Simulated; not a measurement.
# Mg_i (10-fold void) in LiMgVO4 (Cmcm), charge 0, part 2 of 3

Aim: the structure, spin and electronic states of Mg_i (10-fold void) in LiMgVO4 (Cmcm) with charge 0. The model is a cell of 56 host atoms with 1 Mg put in.

Plane-wave PAW DFT, PBEsol; relaxation and single points of a defect supercell.

So far: Starting point; Relaxing the atoms, PBEsol.

## 2. Relaxing the atoms, PBEsol (continued)

Level of this step: plane-wave PAW DFT, PBEsol; relaxation of all atoms of a defect supercell.

Step by step (22 of 38):

```tsv
step	energy less that of the first step (eV)	largest force component (eV/Å)
1	0.0000	9.5146
3	-5.8736	1.1122
5	-6.0290	0.0616
6	-6.0319	0.1676
8	-6.0447	0.1265
10	-6.0965	0.2841
12	-6.1225	0.3540
13	-6.1432	0.1567
15	-6.2709	0.5148
17	-6.5979	0.7726
19	-6.9463	0.1588
20	-6.9630	0.1538
22	-7.0167	0.3701
24	-7.2571	0.4928
26	-7.6685	0.5878
27	-7.7327	0.4765
29	-7.8081	0.2501
31	-7.8372	0.1870
33	-7.8743	0.3851
34	-7.8580	0.4700
36	-7.8877	0.0361
38	-7.8879	0.0156
```

Relaxation steps 34, 37 were tried and not accepted.

The atoms that moved most (Å, from the sites as typed, ahead of the random displacement, the mean shift of all atoms taken out):

```tsv
atom	dx	dy	dz	length
Mg57	-0.859	-1.809	1.527	2.518
Li7	1.243	0.208	1.179	1.726
V24	-0.308	-0.015	-0.188	0.361
Mg12	0.238	0.197	-0.016	0.309
O32	-0.129	-0.197	-0.032	0.238
Li4	-0.050	0.080	-0.196	0.218
O40	0.001	0.091	-0.195	0.215
O28	0.151	-0.025	0.150	0.214
```

The largest force component ends at 0.0156 eV/Å, within the tolerance of 0.02 eV/Å. The energy fell by 7.89 eV, counted from the randomly displaced start.

Neighbours of Mg57 at the end:

```tsv
atom	distance (Å)
O25	1.989
O31	1.998
O55	1.998
O40	2.183
O51	2.206
O43	2.222
V24	2.466
Li7	2.619
```

## 3. Single point

Defect states can disperse in a cell of this size, so the energy is taken again at a 2×2×2 shifted mesh, on the relaxed structure. This run also reports how far each state near the gap is spread, and the spin density at the nuclei.

The sampling is now a 2×2×2 shifted mesh.

File q0_M2.point/input.yaml:

```yaml
crystal:
  checkpoint: "../q0_M2.relax_smeared.run"
  host: checkpoint
basis:
  ecutwfc: 420
  xc_grid: 2
hamiltonian:
  xc: pbesol
kpoints:
  mp_grid: { grid: [2, 2, 2], shift: [0.5, 0.5, 0.5] }
magnetization:
  spin_polarized: true
  initial_magnetization: 2
  spin_locking: { lock_magnetization: hard }
scf:
  occupations: { method: fermi_dirac, width: 0.01 }
  max_iter: 60
output:
  forces: true
  eigenvalues: true
  charged_corrections:
    epsilon: [3.63, 3.69, 3.6]
    static_epsilon: [12.15, 8.58, 7.38]
    defect_position: [0.512065, 0.487935, 0.487935]
  eigenstates: { localisation: true }
  populations: true
  efg: {}
  band_densities: [{ bands: [v1, v1] }, { bands: [c1, c1] }]
  write_density: true
  write_potential: true
  volumetric_format: npy
checkpoint:
  read: "../q0_M2.relax_smeared.run"
  write: "../q0_M2.point.run"
  compress: false
  write_wavefunctions: false
  write_every: 100000
```

Command:

```bash
dft run input.yaml --threads 4 --pin off --max-ram 7536MiB --backend cpu --events-out ev --progress --plain --runs-dir out
```

Numbers of over 12 decimals in the logs are rounded to 6 here.

Log:

```text
[...]
crystal.checkpoint: the structure is that of <dir>, a `relax` run, at its step 38: its result, under pbesol at a charge of 0 e; 57 atoms read, 0 with a starting moment; crystal.structure_sha256 for this input is
[...]
Crystal: 57 atoms, lattice volume = 599.453 Å³
Basis set: ecut = 420 eV, 11639 PW (Γ), exchange–correlation on 144×120×144 points (8 copies of the dense FFT grid, shifted against one another)
Bands: 263, of which v1, the nominal top of the filled ones, is band 205 counted from 1 (204 counted from 0)
Symmetry: 1 space group operations
[...]
k-points: 4 of 8 (time reversal used)
[...]
Stability of the state it starts from, as read at its close in the collinear treatment: not read negative (Ritz values of 1 − χ₀K, real part plus size of imaginary part, from 0.98 to 1.1, by its mixing steps under no symmetry); [...]
Starting moments: Σ|m| = 2 μB on 57 of 57 sites; this step starts from the density that it was given
[...]
iter 1 solved again at ethr=1.55e-5 eV; its pass at ethr=3.10e-3 eV (dr2=6.37e-2 eV) is discarded
[...]
SCF iter  18: F=-59922.490342 eV  HF=-59922.490342 eV  |F-HF|=4.99e-9  |Δ(HF+E_count)|=  6.84e-10  Δρ=9.87e-7 (↑9.87e-7 ↓4.55e-7)  dr2=1.08e-8  dr2_m=1.38e-9  M=2.000 μB ∫|m|=2.289 μB  ethr=1.56e-11  ⟨swp⟩=5.0  Hψ=8173  notcnv=0
SCF 1 converged in 18 iterations: F = -59922.490342 eV  dr2 = 1.08e-8
[...]
SCF converged after 18 iterations
[...]
Magnetization: 2.0000 μB (206.0000 up, 204.0000 down)
Absolute magnetization: 2.2968 μB (∫|ρ↑−ρ↓|, with the PAW one-centre terms)
[...]
Per-site moments (μB) at R_I (Å): [(-3.5700745553351776e-5, 0.791468), (0.000521652, 0.788462), (0.000444406, 0.787118), [... 54 left out ...]
Free energy (F): -59922.490342 eV
[...]
Internal energy: -59922.486399 eV  (E = F + TS)
E sigma→0 (E₀):  -59922.488371 eV
Entropy (-TS):   -0.003942 eV (-0.069 meV/atom)
Fermi energy:    9.043540 (↑ 9.043541, ↓ 7.364395) eV
[...]
--- Forces (eV/Å), atoms counted from 1 ---
  atom   1  Li    -0.00424728    -0.00309924    -0.00254279
  atom   2  Li    -0.00094003    -0.00048777     0.00467949
  [... 15 atoms left out ...]
  atom  18  V     -0.01196628     0.00079900     0.01543598
  [... 4 atoms left out ...]
  atom  23  V     -0.00342695     0.00181511    -0.00439269
  [... 1 atom left out ...]
  atom  25  O      0.00253532     0.01503582    -0.01159865
  [... 5 atoms left out ...]
  atom  31  O     -0.00542709     0.00080312     0.00178000
  [... 2 atoms left out ...]
  atom  34  O     -0.01562629     0.00343851     0.00365280
  [... 9 atoms left out ...]
  atom  44  O      0.00357605     0.00825812    -0.02548293
  atom  45  O      0.02305386    -0.01333880    -0.01492488
  [... 6 atoms left out ...]
  atom  52  O      0.00702886    -0.01147538    -0.01301309
  [... 4 atoms left out ...]
  atom  57  Mg     0.00139996    -0.00662157     0.00744681
  max |Σ_I F_I| component: 3.73e-5 eV/Å
--- PAW observables at the nuclei: V_zz in 10²¹ V/m², potentials from the cell's mean, atoms counted from 1 ---
  [... 2 lines on atoms farther from the defect left out ...]
  atom   2  Li V_zz =    -0.147002   η = 0.1537   by run symmetry: allowed
            electrostatic potential = -169.499302 V   contact ρ = 93.025722 e/Å³   contact ρ_s (e/Å³): all electrons +0.017592, valence +0.017303
  [... 30 lines on atoms farther from the defect left out ...]
  atom  18  V  V_zz =    +2.731754   η = 0.9535   by run symmetry: allowed
[...]
atom  23  V  V_zz =    +1.556147   η = 0.4647   by run symmetry: allowed
[...]
atom  25  O  V_zz =    +1.662047   η = 0.5678   by run symmetry: allowed
[...]
atom  31  O  V_zz =    +2.369508   η = 0.4631   by run symmetry: allowed
[...]
atom  34  O  V_zz =    +2.113575   η = 0.1154   by run symmetry: allowed
[...]
atom  44  O  V_zz =    +1.359015   η = 0.4585   by run symmetry: allowed
[...]
atom  45  O  V_zz =    +2.391374   η = 0.4193   by run symmetry: allowed
[...]
atom  52  O  V_zz =    +2.264554   η = 0.3397   by run symmetry: allowed
[...]
atom  57  Mg V_zz =    +1.425604   η = 0.6663   by run symmetry: allowed
[...]
--- Band table (eV; the first three rows and the last of 8) ---
[...]
[... further k-points left out ...]
--- Löwdin populations: 57 sites ---
  site symbol       q [e]    m [muB]
     0     Li      2.2900     0.0005
     1     Li      2.2945     0.0028
  [... 15 atoms left out ...]
    17      V     11.7033     0.1877
  [... 4 atoms left out ...]
    22      V     11.6847     0.1441
  [... 1 atom left out ...]
    24      O      6.8485    -0.0069
  [... 5 atoms left out ...]
    30      O      6.9850    -0.0005
  [... 2 atoms left out ...]
    33      O      6.9154     0.0066
  [... 9 atoms left out ...]
    43      O      6.7568    -0.0033
    44      O      6.9354     0.0040
  [... 6 atoms left out ...]
    51      O      6.9407     0.0006
  [... 4 atoms left out ...]
    56     Mg      8.4199     0.0035
  spilling = 0.005782 (of n_electrons = 410.000000)
--- Band densities, each state counted as filled ---
  window                                       electrons  max residual (eV)  cut levels
  bands: [v1, v1]                    1.000000 + 1.000000             2.3e-5           0
  bands: [c1, c1]                    1.000000 + 1.000000             1.3e-5           0
```

Run time: 3 min. Hardware: 4 threads of Arm Neoverse V1, shared host; peak memory 3.4 GiB; 12 min of CPU time.

The column dr2 measures how far the density is from self-consistency, as an energy; F and HF (Harris–Foulkes) agree once it is small.

Under PBEsol at a 2×2×2 shifted mesh the largest force component on this structure is 0.10 eV/Å, so it isn't at rest in these settings.

From eigenstates.tsv, first k-point; energies on the run's zero. The participation number counts the atoms that a state is spread over, of 57; bands count from 0.

```tsv
spin	band	energy (eV)	occupation	participation	largest share on	share
down	198	5.133	1.00	21.1	O40	0.12
down	199	5.241	1.00	19.0	O43	0.11
down	200	5.293	1.00	25.7	O35	0.09
down	201	5.325	1.00	26.1	O51	0.07
down	202	5.515	1.00	9.4	O40	0.27
down	203	5.566	1.00	12.5	O43	0.18
down	204	9.159	0.00	9.5	V21	0.20
down	205	9.206	0.00	4.9	V21	0.42
down	206	9.257	0.00	7.0	V21	0.28
down	207	9.297	0.00	8.8	V17	0.20
down	208	9.317	0.00	11.0	V18	0.17
up	200	5.281	1.00	27.3	O35	0.09
up	201	5.308	1.00	25.9	O28	0.07
up	202	5.456	1.00	11.1	O40	0.22
up	203	5.550	1.00	12.7	O43	0.17
up	204	8.880	1.00	4.5	V24	0.34
up	205	8.976	1.00	9.7	V24	0.21
up	206	9.062	0.14	9.3	V19	0.26
up	207	9.127	0.00	7.3	V18	0.30
up	208	9.161	0.00	10.6	V21	0.23
up	209	9.191	0.00	8.4	V21	0.30
up	210	9.214	0.00	9.6	V23	0.20
```

Valence electrons by atom (Löwdin), nearest atoms first, with the excess over far atoms of the same element, which can also hold differences between inequivalent host sites (the log counts sites from 0):

```tsv
atom	distance from the centre (Å)	electrons	excess
V23	1.97	11.685	-0.040
O45	1.97	6.935	0.049
O31	1.98	6.985	0.099
V18	1.98	11.703	-0.022
Li2	2.15	2.295	0.000
O25	2.18	6.848	-0.038
O44	2.19	6.757	-0.129
O34	2.22	6.915	0.029
```

The largest moments in the atoms' spheres: V24 0.54, V19 0.48, V18 0.14, V23 0.11, V22 0.03, V21 0.03 μB.

Isotropic hyperfine couplings from the contact spin densities (Fermi contact term with core polarisation, no dipolar part), the largest:

```tsv
atom	isotope	distance from the centre (Å)	contact spin density (e/Å³)	A (MHz)
V24	51V	4.48	-0.666	-58.1
V19	51V	4.96	-0.558	-48.6
V18	51V	1.98	-0.144	-12.5
V23	51V	1.97	-0.121	-10.5
Li7	7Li	3.29	0.0263	3.4
V22	51V	4.93	-0.0345	-3.0
O55	17O	3.95	0.0603	-2.7
Li2	7Li	2.15	0.0176	2.3
V21	51V	4.48	-0.0242	-2.1
V20	51V	4.41	-0.0238	-2.1
```

Spin density in the ac plane at fractional y = 0.488, through the centre, with atoms of Mg and V and O within 0.45 Å of it.

Ten even steps from '_' (-0.03 e/Å³) to '@' (0.75 e/Å³), each cell a mean:
```
______________________________________::++++::______________
________________________________________--@@%%==..__________
__________________________________________::==++==..________
______________________________________________..::..________
____________________________________________________________
____________________________________________________________
____________________________________________________________
____________________________________________________________
____________________________________________________________
______________....__________________________________________
______________..::..________________________________________
______________..::::..____________________..________________
__________________..______________________....______________
____________________________________________________________
____________________________________________________________
____________________________________________________________
____________________________________________________________
____________________________________________________________
____________________________________________________________
____________________________________________________________
____________________________________________________________
____________________________________________________________
____________________________________________________________
____________________________________..::..__________________
```
Columns run along a (10.6 Å), rows up along c (10.2 Å). Atoms in or near the plane, at fractional coordinates: Mg at (0.00, 0.00), Mg at (0.00, 0.50), V at (0.30, 0.06), V at (0.30, 0.56), V at (0.71, 0.93), O at (0.75, 0.26), O at (0.75, 0.74), O at (0.24, 0.24), O at (0.24, 0.74).

Valence density in the ac plane at fractional y = 0.488, through the centre, with atoms of Mg and V and O within 0.45 Å of it. It is the smooth field of the valence electrons, not physical close to the nuclei.

Ten steps, logarithmic in the rise over the least value, from '0' (0 e/Å³) to '9' (23 e/Å³), each cell a mean:
```
885100012444200000257863232215
354100000123210000036886333321
001111000012210000013676422321
000123310001111000123444321111
000125552100000000024554210000
000024675310000000013676420000
000012566520000000001467631000
112111345431000011100135542000
123322454321000012220012332100
113333467531000012332100011122
521233368862000001343210000267
962112236764100000245421100169
985000112454200000136753111126
454100000122210000014664222211
011111000011210000112344212221
000123310000111000123443111111
000125553100000000024665310010
000014676310000000012577520000
000012567520000111101256641000
111111245531000122210123432000
122222344321000013321001121100
112332467531000012332100001132
621222357752000001233111000268
972111125764100001356421111159
```
Columns run along a (10.6 Å), rows up along c (10.2 Å). Atoms in or near the plane, at fractional coordinates: Mg at (0.00, 0.00), Mg at (0.00, 0.50), V at (0.30, 0.06), V at (0.30, 0.56), V at (0.71, 0.93), O at (0.75, 0.26), O at (0.75, 0.74), O at (0.24, 0.24), O at (0.24, 0.74).

Electrostatic potential energy in the ac plane at fractional y = 0.488, through the centre, with atoms of Mg and V and O within 0.45 Å of it. With pseudopotentials it is smooth inside the atoms' cores, unlike the true potential.

Values in eV, 13 rows by 16 columns, each cell a mean:
```
-30 -17   7  10   3 -10  -4   8  10   5 -18 -21 -15   4   6  -4
  6   2   6  10  11  10   8  10  11  11   3 -16 -23  -4   7  10
 12  11   2 -23  -2  11  12  12  12  12   6 -23 -15   3   9  12
 12  11   8 -16 -32   2  11  12  12  12  11  -9 -34  -5  10  12
 10   5   3 -14 -16   1  11  11  10   8  10  11   4   1   6   7
 -6   5   2 -13 -24 -18   4  10   9   3  -6   4  10   9  -3 -25
-37  -7   9   7 -12 -23  -9   8  10   4 -19 -23  -3   9   5 -26
-13 -10   6  11   9   3   2   8  10  10   0 -19 -20   3   8   6
 10   8   4  -2  10  11  11  10  10  10   6 -16  -8   4  10  11
 12  11   6 -30 -23   8  12  12  11   8   7 -19 -35   0  11  12
 11  10   6  -6 -23  -2  11  12  11   7   6   7  -6  -3   9  10
  5   6   4 -18 -22  -5   9  11  10   5   4   8  10   8   0  -6
-30   1   8  -1 -22 -24  -2   9   9   0 -17  -9   7  10   1 -34
```
Columns run along a (10.6 Å; values clipped at the 3rd and 97th percentile), rows up along c (10.2 Å). Atoms in or near the plane, at fractional coordinates: Mg at (0.00, 0.00), Mg at (0.00, 0.50), V at (0.30, 0.06), V at (0.30, 0.56), V at (0.71, 0.93), O at (0.75, 0.26), O at (0.75, 0.74), O at (0.24, 0.24), O at (0.24, 0.74).

[end of part 2 of 3]

[Logs are printed without paths, hosts, clocks, repeated set-up lines and the standing remarks that a program may print on its own settings, such as how far it seeks lower states.]

[Hosts, paths, dates, database ids (printed as entryN), source tags and the programs' standing remarks are cut or masked in the printed files.]

[A defect's name tells the site on which it was built; relaxed atoms can leave that site.]

[For some hosts the program warned that the k-mesh of the response run may be too coarse for force constants and the static dielectric constant; such warnings are not shown here.]
